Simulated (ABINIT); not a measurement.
# Iridium (Fm-3m): phonons and their coupling to the electrons, part 5 of 5

Aim: phonons of metallic Iridium (Fm-3m) and how strongly they couple to the electrons.

ABINIT 10.8.3; DFT PBE, scalar-relativistic, plane waves, PseudoDojo norm-conserving pseudopotentials.

So far, electron-phonon coupling constant: step 10 (coupling on the Fermi surface) 0.538. Also logarithmic mean frequency weighted by the coupling (K): step 10 205. The relaxed cell has a = 3.867 Å (conventional setting).

The database entry behind the starting cell differs from later determinations by our own check (0.1 to 0.3 % short, probably kX units), so it need not match the best structure at ambient conditions.

## Step 11: Coupling on the Fermi surface

The same sum with Gaussians of 0.14 eV shows how far λ hangs on the way of summing.

Input file eph.abi:

```
# electron-phonon driver
optdriver 7
eph_task 1
getwfk_filepath "nscfo_WFK"
getddb_filepath "all_DDB"
getdvdb_filepath "all_DVDB"
ddb_ngqpt 4 4 4
eph_intmeth 1
eph_fsmear 0.005
eph_fsewin 0.15
symdynmat 0
dipdip 0
dipquad 0
quadquad 0
ph_ngqpt 12 12 12
ph_nqshift 1
ph_qshift 0.0 0.0 0.0
ph_intmeth 1
ph_smear 3.0 meV
ph_ndivsm 8
ph_nqpath 3
ph_qpath 
    0.0 0.0 0.0
    0.5 0.0 0.5
    0.625 0.25 0.625
prtphdos 0

# basis, mesh and filling
ecut 30.0
ngkpt 36 36 36
nshiftk 1
shiftk 0.0 0.0 0.0
istwfk *1
occopt 7
tsmear 0.01
nband 15
nstep 100
diemac 1000000.0
prtebands 0
prtgsr 0

# cell and atoms
acell 3*1.0 Angstrom
rprim 
    0.0 1.933734599 1.933734599
    1.933734599 0.0 1.933734599
    1.933734599 1.933734599 0.0
ntypat 1
znucl 77
natom 1
typat 1
xred 
    0.0 0.0 0.0
pp_dirpath "./pseudo"
pseudos "Ir.upf"
```

Command:

```
OMP_NUM_THREADS=1 mpirun -n 8 abinit eph.abi > eph.log
```

eph.abo, the main output file:

```text
[banners, grids, parts of the stress and lines that vanish by symmetry left out]
- input  file    -> eph.abi
- output file    -> eph.abo
- root for input  files -> ephi
- root for output files -> epho

 Symmetries : space group Fm -3 m (#225); Bravais cF (face-center cubic)
================================================================================
 Values of the parameters that define the memory need of the present run
     intxc =       0    ionmov =       0      iscf =       7    lmnmax =       8
     lnmax =       8     mgfft =      27  mpssoang =       4    mqgrid =    3001
     natom =       1  nloc_mem =       1    nspden =       1   nspinor =       1
    nsppol =       1      nsym =      48    n1xccc =    2501    ntypat =       1
    occopt =       7   xclevel =       2
-    mband =          15        mffmem =           1         mkmem =         155
       mpw =         785          nfft =       19683          nkpt =        1240
================================================================================
================================================================================

--------------------------------------------------------------------------------
------------- Echo of variables that govern the present computation ------------
--------------------------------------------------------------------------------
-
- outvars: echo of selected default values
-   iomode0 =  0 , fftalg0 =312 , wfoptalg0 =  0
-
- outvars: echo of global parameters not present in the input file
-  max_nthreads =    1
-
 -outvars: echo values of preprocessed input variables --------
            acell      1.8897261259E+00  1.8897261259E+00  1.8897261259E+00 Bohr
              amu      1.92220000E+02
        ddb_ngqpt        4    4    4
           dipdip           0
          dipquad           0
             ecut      3.00000000E+01 Hartree
       eph_fsewin      1.50000000E-01 Hartree
       eph_fsmear      5.00000000E-03 Hartree
      eph_intmeth           1
-          fftalg         312
           istwfk        1    0    0    0    0    0    0    0    0    0
                         0    0    0    0    0    0    0    0    1    0
                         0    0    0    0    0    0    0    0    0    0
                         0    0    0    0    0    0    0    0    0    0
                         0    0    0    0    0    0    0    0    0    0
                       outvar_i_n : Printing only first  50 k-points.
              ixc     -101130
              kpt      0.00000000E+00  0.00000000E+00  0.00000000E+00
                       2.77777778E-02  0.00000000E+00  0.00000000E+00
                       5.55555556E-02  0.00000000E+00  0.00000000E+00
                       8.33333333E-02  0.00000000E+00  0.00000000E+00
                       [...]
                       outvar_i_n : Printing only first  50 k-points.
         kptrlatt       36    0    0      0   36    0      0    0   36
          kptrlen      1.86042957E+02
P           mkmem         155
            natom           1
            nband          15
            ngfft          27      27      27
             nkpt        1240
            nstep         100
             nsym          48
           ntypat           1
              occ      2.000000  2.000000  2.000000  2.000000  2.000000  2.000000
                       2.000000  2.000000  1.000000  0.000000  0.000000  0.000000
                       0.000000  0.000000  0.000000
                       2.000000  2.000000  2.000000  2.000000  2.000000  2.000000
                       [...]
                       prtocc : prtvol=0, do not print more k-points.
           occopt           7
        optdriver           7
       ph_intmeth        1
        ph_ndivsm           8
         ph_ngqpt       12   12   12
        ph_nqpath           3
         ph_smear      1.10247967E-04 Hartree
        prtebands           0
           prtgsr           0
         prtphdos           0
         quadquad           0
            rprim      0.0000000000E+00  1.9337345990E+00  1.9337345990E+00
                       1.9337345990E+00  0.0000000000E+00  1.9337345990E+00
                       1.9337345990E+00  1.9337345990E+00  0.0000000000E+00
          spgroup         225
        symdynmat        0
           symrel      1  0  0   0  1  0   0  0  1      -1  0  0   0 -1  0   0  0 -1
                       0 -1  1   0 -1  0   1 -1  0       0  1 -1   0  1  0  -1  1  0
                      -1  0  0  -1  0  1  -1  1  0       1  0  0   1  0 -1   1 -1  0
                       0  1 -1   1  0 -1   0  0 -1       0 -1  1  -1  0  1   0  0  1
                       [...]
            typat      1
              wtk        0.00002    0.00017    0.00017    0.00017    0.00017    0.00017
                         0.00017    0.00017    0.00017    0.00017    0.00017    0.00017
                         0.00017    0.00017    0.00017    0.00017    0.00017    0.00017
                         0.00009    0.00013    0.00051    0.00051    0.00051    0.00051
                       [...]
                       outvars : Printing only first  50 k-points.
            znucl       77.00000

================================================================================

 chkinp: Checking input parameters for consistency.

================================================================================
== DATASET  1 ==================================================================
-   mpi_nproc: 8, omp_nthreads: 1 (-1 if OMP is not activated)

--- !DatasetInfo
iteration_state: {dtset: 1, }
dimensions: {natom: 1, nkpt: 1240, mband: 15, nsppol: 1, nspinor: 1, nspden: 1, mpw: 785, }
cutoff_energies: {ecut:  30.0, pawecutdg:  -1.0, }
electrons: {nelect:   1.70000000E+01, charge:   0.00000000E+00, occopt:   7.00000000E+00, tsmear:   1.00000000E-02, }
meta: {optdriver: 7, eph_task: 1, }
...

 mkfilename: getwfk from: nscfo_WFK

 mkfilename: getddb from: all_DDB

 mkfilename: getdvdb from: all_DVDB

- Reading GS states from WFK file: nscfo_WFK
- Reading DDB from file: all_DDB
- Reading DVDB from file: all_DVDB

  ==== Info on the Cryst% object ====
 Real(R)+Recip(G) space primitive vectors, cartesian coordinates (Bohr,Bohr^-1):
 R(1)=  0.0000000  3.6542288  3.6542288  G(1)= -0.1368278  0.1368278  0.1368278
 R(2)=  3.6542288  0.0000000  3.6542288  G(2)=  0.1368278 -0.1368278  0.1368278
 R(3)=  3.6542288  3.6542288  0.0000000  G(3)=  0.1368278  0.1368278 -0.1368278
 Unit cell volume ucvol=  9.7592670E+01 bohr^3
 Angles (23,13,12)=  6.00000000E+01  6.00000000E+01  6.00000000E+01 degrees
 Time-reversal symmetry is present
 Reduced atomic positions [iatom, xred, symbol]:
    1)    0.0000000  0.0000000  0.0000000  Ir

 DDB file with 8 blocks has been read.
- Cannot find dielectric tensor and Born effective charges in DDB file: all_DDB
 Values initialized with zeros.
- Cannot find quadrupole tensor in DDB file: all_DDB
 Values initialized with zeros.
       Homogeneous q point set in the B.Z.
 Grid q points  :       64
  1)   0.00000000E+00  0.00000000E+00  0.00000000E+00
  2)   2.50000000E-01  0.00000000E+00  0.00000000E+00
  3)   5.00000000E-01  0.00000000E+00  0.00000000E+00
  4)  -2.50000000E-01  0.00000000E+00  0.00000000E+00
  5)   0.00000000E+00  2.50000000E-01  0.00000000E+00
  6)   2.50000000E-01  2.50000000E-01  0.00000000E+00
  7)   5.00000000E-01  2.50000000E-01  0.00000000E+00
  8)  -2.50000000E-01  2.50000000E-01  0.00000000E+00
  9)   0.00000000E+00  5.00000000E-01  0.00000000E+00
 10)   2.50000000E-01  5.00000000E-01  0.00000000E+00
 11)   5.00000000E-01  5.00000000E-01  0.00000000E+00
 12)  -2.50000000E-01  5.00000000E-01  0.00000000E+00
 13)   0.00000000E+00 -2.50000000E-01  0.00000000E+00
 14)   2.50000000E-01 -2.50000000E-01  0.00000000E+00
[...]
58)   2.50000000E-01  5.00000000E-01 -2.50000000E-01
 59)   5.00000000E-01  5.00000000E-01 -2.50000000E-01
 60)  -2.50000000E-01  5.00000000E-01 -2.50000000E-01
 61)   0.00000000E+00 -2.50000000E-01 -2.50000000E-01
 62)   2.50000000E-01 -2.50000000E-01 -2.50000000E-01
 63)   5.00000000E-01 -2.50000000E-01 -2.50000000E-01
 64)  -2.50000000E-01 -2.50000000E-01 -2.50000000E-01

 The interatomic forces have been obtained

--- Pseudopotential description ------------------------------------------------
- pspini: atom type   1  psp file is ./pseudo/Ir.upf

   4.70446538E+02                                ecore*ucvol(ha*bohr**3)
--------------------------------------------------------------------------------

 Linear tetrahedron method.
 Mesh step:  10.0 (meV) with npts: 13450
 From emin: -83.0 to emax:  51.5 (eV)
 Number of k-points in the IBZ: 1240
 Fermi level:   1.74623710E+01 (eV)
 Total electron DOS at Fermi level in states/eV:   9.41815026E-01
 Total number of electrons at eF:   17.0

- Writing electron DOS to file: epho_EDOS

 ==== Fermi surface info ====
 FS integration done with gaussian method and broadening:  0.1 (meV)
 Total number of k-points in the full mesh: 46656
 For spin: 1
    Number of BZ k-points close to the Fermi surface: 46656 [100.0 %]
    Maximum number of bands crossing the Fermi level: 5
    min band: 6
    Max band: 10

 q-point =    0.000000E+00    0.000000E+00    0.000000E+00
 Mode number    Frequency (Ha)  Linewidth (Ha)  Lambda(q,n)
    1        0.000000E+00    0.000000E+00    0.000000E+00
    2        0.000000E+00    0.000000E+00    0.000000E+00
    3        0.000000E+00    0.000000E+00    0.000000E+00

 q-point =    2.500000E-01    0.000000E+00    0.000000E+00
 Mode number    Frequency (Ha)  Linewidth (Ha)  Lambda(q,n)
    1        3.886345E-04    2.308408E-06    1.898296E-01
    2        3.886345E-04    2.308409E-06    1.898297E-01
    3        7.443593E-04    3.745927E-06    8.397074E-02

 q-point =    5.000000E-01    0.000000E+00    0.000000E+00
 Mode number    Frequency (Ha)  Linewidth (Ha)  Lambda(q,n)
    1        5.184242E-04    3.353542E-06    1.549769E-01
    2        5.184242E-04    3.353538E-06    1.549768E-01
    3        8.817383E-04    5.095777E-06    8.140759E-02

 q-point =    2.500000E-01    2.500000E-01    0.000000E+00
 Mode number    Frequency (Ha)  Linewidth (Ha)  Lambda(q,n)
    1        5.077527E-04    2.752593E-06    1.326085E-01
    2        5.077527E-04    2.752593E-06    1.326085E-01
    3        7.960770E-04    1.402046E-06    2.747805E-02

 q-point =    5.000000E-01    2.500000E-01    0.000000E+00
 Mode number    Frequency (Ha)  Linewidth (Ha)  Lambda(q,n)
    1        6.048518E-04    4.589368E-06    1.558077E-01
    2        6.772417E-04    8.564601E-06    2.319282E-01
[...]
q-point =   -2.500000E-01    2.500000E-01    0.000000E+00
 Mode number    Frequency (Ha)  Linewidth (Ha)  Lambda(q,n)
[...]
3        8.334962E-04    7.220014E-06    1.290817E-01

 q-point =    5.000000E-01    5.000000E-01    0.000000E+00
 Mode number    Frequency (Ha)  Linewidth (Ha)  Lambda(q,n)
    1        6.439501E-04    4.540380E-06    1.359946E-01
    2        6.439501E-04    4.540380E-06    1.359946E-01
    3        8.707335E-04    1.048120E-05    1.717016E-01

 q-point =   -2.500000E-01    5.000000E-01    2.500000E-01
 Mode number    Frequency (Ha)  Linewidth (Ha)  Lambda(q,n)
    1        7.180163E-04    6.276678E-06    1.512151E-01
    2        7.493474E-04    9.141738E-06    2.022070E-01
    3        7.493474E-04    9.141726E-06    2.022067E-01

 lambda=   0.4761

== END DATASET(S) ==============================================================
================================================================================

 -outvars: echo values of variables after computation
            acell      1.8897261259E+00  1.8897261259E+00  1.8897261259E+00 Bohr
           etotal      0.0000000000E+00
            fcart      0.0000000000E+00  0.0000000000E+00  0.0000000000E+00
           strten      0.0000000000E+00  0.0000000000E+00  0.0000000000E+00
================================================================================
```

Elapsed: 12 min, on 8 MPI ranks of AMD EPYC 7B13 (Zen 3), shared host.

Numbers from this step:

```yaml
electron_phonon_coupling_constant: 0.4761
logarithmic_mean_frequency_weighted_by_the_coupling: 201.4 K
```

Couplings of single modes at the solved wavevectors; frequencies and widths converted from Hartree. Mode couplings:

| q (fractions) | mode | frequency (cm⁻¹) | lambda | linewidth (GHz) |
| --- | --- | --- | --- | --- |
| 0.25 0 0 | 1 | 85.3 | 0.1898 | 15.19 |
| 0.25 0 0 | 2 | 85.3 | 0.1898 | 15.19 |
| 0.25 0 0 | 3 | 163.4 | 0.084 | 24.65 |
| 0.5 0 0 | 1 | 113.8 | 0.155 | 22.07 |
| 0.5 0 0 | 2 | 113.8 | 0.155 | 22.07 |
| 0.5 0 0 | 3 | 193.5 | 0.0814 | 33.53 |
| 0.25 0.25 0 | 1 | 111.4 | 0.1326 | 18.11 |
| 0.25 0.25 0 | 2 | 111.4 | 0.1326 | 18.11 |
| 0.25 0.25 0 | 3 | 174.7 | 0.0275 | 9.23 |
| 0.5 0.25 0 | 1 | 132.7 | 0.1558 | 30.2 |
| 0.5 0.25 0 | 2 | 148.6 | 0.2319 | 56.35 |
| 0.5 0.25 0 | 3 | 182.2 | 0.1455 | 53.15 |
| -0.25 0.25 0 | 1 | 123.6 | 0.1379 | 23.16 |
| -0.25 0.25 0 | 2 | 137.7 | 0.231 | 48.14 |
| -0.25 0.25 0 | 3 | 182.9 | 0.1291 | 47.51 |
| 0.5 0.5 0 | 1 | 141.3 | 0.136 | 29.87 |
| 0.5 0.5 0 | 2 | 141.3 | 0.136 | 29.87 |
| 0.5 0.5 0 | 3 | 191.1 | 0.1717 | 68.96 |
| -0.25 0.5 0.25 | 1 | 157.6 | 0.1512 | 41.3 |
| -0.25 0.5 0.25 | 2 | 164.5 | 0.2022 | 60.15 |
| -0.25 0.5 0.25 | 3 | 164.5 | 0.2022 | 60.15 |

ω_log is not in the output file: it is worked out here from the mode couplings with the weights of the stars. The run also writes an interpolated α²F; it is smeared by 3 meV, which distorts soft spectra, and is not used here.

λ sums to 0.48 on the q mesh, where the acoustic modes at Γ count as zero, against 0.54 by tetrahedra; the strongest single coupling, 0.23, is that of mode 2 at q = (0.5 0.25 0).

## Step 12: Coupling on the Fermi surface

The same sum with Gaussians of 0.27 eV shows how far λ hangs on the way of summing.

eph.abi: that of step 11 with these lines changed.

```diff
@@ -8,3 +8,3 @@
 eph_intmeth 1
-eph_fsmear 0.005
+eph_fsmear 0.01
 eph_fsewin 0.15
```

eph.abo, the main output file:

```text
[banners, grids, parts of the stress and lines that vanish by symmetry left out]
- input  file    -> eph.abi
- output file    -> eph.abo
- root for input  files -> ephi
[...]
Symmetries : space group Fm -3 m (#225); Bravais cF (face-center cubic)
[...]
mpw =         785          nfft =       19683          nkpt =        1240
[...]
== DATASET  1 ==================================================================
[...]
cutoff_energies: {ecut:  30.0, pawecutdg:  -1.0, }
[...]
Total number of k-points in the full mesh: 46656
[...]
lambda=   0.4495
[...]
fcart      0.0000000000E+00  0.0000000000E+00  0.0000000000E+00
           strten      0.0000000000E+00  0.0000000000E+00  0.0000000000E+00
================================================================================

[key lines of the parts left out:]
Fermi level:   1.74623710E+01 (eV)
```

Run time: 12 min. Hardware: 8 MPI ranks.

This step gave:

```
electron-phonon coupling constant                   : 0.4495
logarithmic mean frequency weighted by the coupling : 201.5 K
```

Couplings of single modes at the solved wavevectors; frequencies and widths converted from Hartree. Mode couplings:

| q (fractions) | mode | frequency (cm⁻¹) | lambda | linewidth (GHz) |
| --- | --- | --- | --- | --- |
| 0.25 0 0 | 1 | 85.3 | 0.1661 | 13.29 |
| 0.25 0 0 | 2 | 85.3 | 0.1661 | 13.29 |
| 0.25 0 0 | 3 | 163.4 | 0.0792 | 23.24 |
| 0.5 0 0 | 1 | 113.8 | 0.1602 | 22.81 |
| 0.5 0 0 | 2 | 113.8 | 0.1602 | 22.81 |
| 0.5 0 0 | 3 | 193.5 | 0.0867 | 35.72 |
| 0.25 0.25 0 | 1 | 111.4 | 0.1298 | 17.72 |
| 0.25 0.25 0 | 2 | 111.4 | 0.1298 | 17.72 |
| 0.25 0.25 0 | 3 | 174.7 | 0.0393 | 13.2 |
| 0.5 0.25 0 | 1 | 132.7 | 0.1438 | 27.86 |
| 0.5 0.25 0 | 2 | 148.6 | 0.2057 | 49.98 |
| 0.5 0.25 0 | 3 | 182.2 | 0.1345 | 49.12 |
| -0.25 0.25 0 | 1 | 123.6 | 0.1532 | 25.74 |
| -0.25 0.25 0 | 2 | 137.7 | 0.2082 | 43.38 |
| -0.25 0.25 0 | 3 | 182.9 | 0.1084 | 39.89 |
| 0.5 0.5 0 | 1 | 141.3 | 0.1697 | 37.28 |
| 0.5 0.5 0 | 2 | 141.3 | 0.1697 | 37.28 |
| 0.5 0.5 0 | 3 | 191.1 | 0.151 | 60.66 |
| -0.25 0.5 0.25 | 1 | 157.6 | 0.163 | 44.51 |
| -0.25 0.5 0.25 | 2 | 164.5 | 0.1962 | 58.36 |
| -0.25 0.5 0.25 | 3 | 164.5 | 0.1962 | 58.36 |

ω_log is not in the output file: it is worked out here from the mode couplings with the weights of the stars. The run also writes an interpolated α²F; it is smeared by 3 meV, which distorts soft spectra, and is not used here.

λ sums to 0.45 on the q mesh, where the acoustic modes at Γ count as zero, against 0.54 by tetrahedra; the strongest single coupling, 0.21, is that of mode 2 at q = (-0.25 0.25 0).

## Step 13: The ways of summing compared

On a dense enough mesh, tetrahedra and narrow Gaussians give the same coupling.

λ by way of summing:

| Fermi-surface sums | lambda (q mesh) | ω_log (K) | CPU time (s) |
| --- | --- | --- | --- |
| tetrahedra | 0.5385 | 204.9 | 2155 |
| Gaussian 0.005 Ha | 0.4761 | 201.4 | 5793 |
| Gaussian 0.01 Ha | 0.4495 | 201.5 | 5725 |

An estimate of Tc was made after this but is left out: it hangs exponentially on λ, which these sums or this cell don't settle.

On the q mesh λ spans 0.45 to 0.54, the two Gaussian sums agreeing with each other and not with the tetrahedra, so it is not settled.

## Step 14: Summary of results

| Item | Value |
| --- | --- |
| space group after relaxation | Fm-3m |
| volume per atom | 14.5 Å³ |
| q mesh | 4×4×4 |
| lowest mode on the q mesh (acoustic ones at the zone centre apart) | 85.2 cm⁻¹ |
| zero-point energy per atom | 26.8 meV |
| heat capacity at 300 K | 23.9 J/(mol atoms K) |
| vibrational entropy at 300 K | 35.4 J/(mol atoms K) |
| electron-phonon coupling constant | 0.538 |
| logarithmic mean frequency weighted by the coupling | 204.9 K |
| density of states at the Fermi level | 0.942 states/eV/cell |
| imaginary modes on the q mesh | none |

**Reading.** These meshes don't fix the electron-phonon coupling of Iridium (Fm-3m): λ on the q mesh runs from 0.45 to 0.54 with the way of summing. Iridium (Fm-3m) is dynamically stable on the 4×4×4 mesh; its spectrum reaches 194 cm⁻¹. The base run prints -0.87 GPa, mostly the error of a finite basis; the relaxation, with a smoothed and higher cutoff, had brought the cell to rest. These are harmonic frequencies at zero temperature: anharmonic shifts and linewidths and thermal expansion are left out. Spin-orbit coupling is left out, which can matter for the heavy elements here. In a metal the frequencies hang on the k mesh and the smearing, most of all near Kohn anomalies.

[Host names and launcher messages were left out of these logs when they were recorded.]

[Logs are printed without paths, hosts, clocks, repeated set-up lines and the standing remarks that a program may print on its own settings, such as how far it seeks lower states.]

[Hosts, paths, dates, database ids (printed as entryN), source tags and the programs' standing remarks are cut or masked in the printed files.]
